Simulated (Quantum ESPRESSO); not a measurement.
## E(q) of MnAu from supercells

Aim: the energy of flat spin spirals of MnAu that close within a few cells.

Program: Quantum ESPRESSO 7.5. Level of theory: PBE; plane waves with SPMS 1.0 PBE potentials, no spin-orbit coupling, flat spiral in a supercell. Results are calculated unless marked as measured.

### Step 1. Set-up

It takes space group P4/mmm (No. 123, tetragonal). Conventional cell: a = 3.189 Å, b = 3.189 Å, c = 3.310 Å, α = 90.00°, β = 90.00°, γ = 90.00°. Nearest to Mn lie 8 Au at 2.80 Å. Nearest to Au lie 8 Mn at 2.80 Å. Farther neighbours are not listed.

The cell comes from Materials Project 2023-11-01, a database of computed structures, and need not be the stable phase.

### Step 2. Parallel moments, one cell

Contents of pw.in:

```
&CONTROL
  calculation = 'scf'
  prefix = 'pwscf'
  outdir = './tmp'
  pseudo_dir = './pseudo'
  disk_io = 'nowf'
/
&SYSTEM
  ibrav = 0
  celldm(1) = 8
  nat = 2
  ntyp = 2
  ecutwfc = 60
  nbnd = 42
  occupations = 'smearing'
  smearing = 'fd'
  degauss = 0.00999582
  noncolin = .true.
  starting_magnetization(1) = 0.2333
  angle1(1) = 90
  angle2(1) = 0
  starting_magnetization(2) = 0
/
&ELECTRONS
  conv_thr = 2d-08
  electron_maxstep = 150
  mixing_beta = 0.3
/
ATOMIC_SPECIES
Mn     54.9380 25_Mn_15_1.8_2.3_pbe_n_v1.0.upf
Au    196.9666 79_Au_19_2.4_2.5_pbe_n_v1.0.upf
CELL_PARAMETERS alat
   0.7532271170934    0.0000000000000    0.0000000000000
   0.0000000000000    0.7532271170934    0.0000000000000
   0.0000000000000    0.0000000000000    0.7818418225040
ATOMIC_POSITIONS crystal
Mn      0.5000000000    0.5000000000    0.5000000000
Au      0.0000000000    0.0000000000    0.0000000000
K_POINTS automatic
12 6 6 0 0 0
```

Command:

```console
OMP_NUM_THREADS=1 mpirun -n 4 pw.x -nk 4 -in pw.in > pw.out
```

The runs that follow: one turn in 2 cells along the input cell's a; one turn in 3 cells along the input cell's a; one turn in 4 cells along the input cell's a; what a mistake does; the spirals together.

Q: Predict the lowest point.

The state at q = 0.5 lies 105 meV a seeded atom under the parallel one, with neighbouring cells opposed. The moment changes by 0.35 % between the spirals. The cell of 4 repeats took 15 times the CPU time of the single cell, though its mesh is shorter in proportion.

| Quantity | Value |
| --- | --- |
| lowest point | q = 0.5 along a*, -105 meV a seeded atom |
| highest point | q = 0, 0 meV a seeded atom |

Here a and a* are vectors of the cell in the input, which need not be the conventional cell, and only this direction was probed. The mesh is coarse, so differences of some ten meV can be noise in a metal. This program evaluates a GGA otherwise when all starting moments share an axis than when they do not, so collinear and canted runs are not quite comparable. Energies are free energies at an electronic temperature of 1580 K, which lowers moments and differences where the moments are itinerant. The cutoff lies under the 70 Ry that these files are usually run at.

Wall times in the study that this comes from, which may hold more runs than are used here (Quantum ESPRESSO's pw.x, MnAu, cutoff 816.3 eV), all on 4 MPI ranks of Arm Neoverse V1, shared host:

| run | level | atoms | k-mesh | wall time |
| --- | --- | --- | --- | --- |
| SCF | PBE, noncollinear | 2 | 12×6×6 | 95 s |
| SCF | PBE, noncollinear | 4 | 6×6×6 | 4.7 min |
| SCF | PBE, noncollinear | 6 | 4×6×6 | 14 min |
| SCF | PBE, noncollinear | 8 | 3×6×6 | 23 min |
| SCF (ended with an error) | PBE+U, spin-polarised | 2 | 6×6×6 | 0.56 s |

[Logs and program files are shortened in this print: banners, set-up blocks, solver, clock and traceback lines can be left out without a mark of their own.]

[Logs are printed without paths, hosts, clocks, repeated set-up lines and the standing remarks that a program may print on its own settings, such as how far it seeks lower states.]

[Hosts, paths, dates, database ids (printed as entryN), source tags and the programs' standing remarks are cut or masked in the printed files.]

[Where a cell is said to come from a database of computed structures, the database is the Materials Project.]
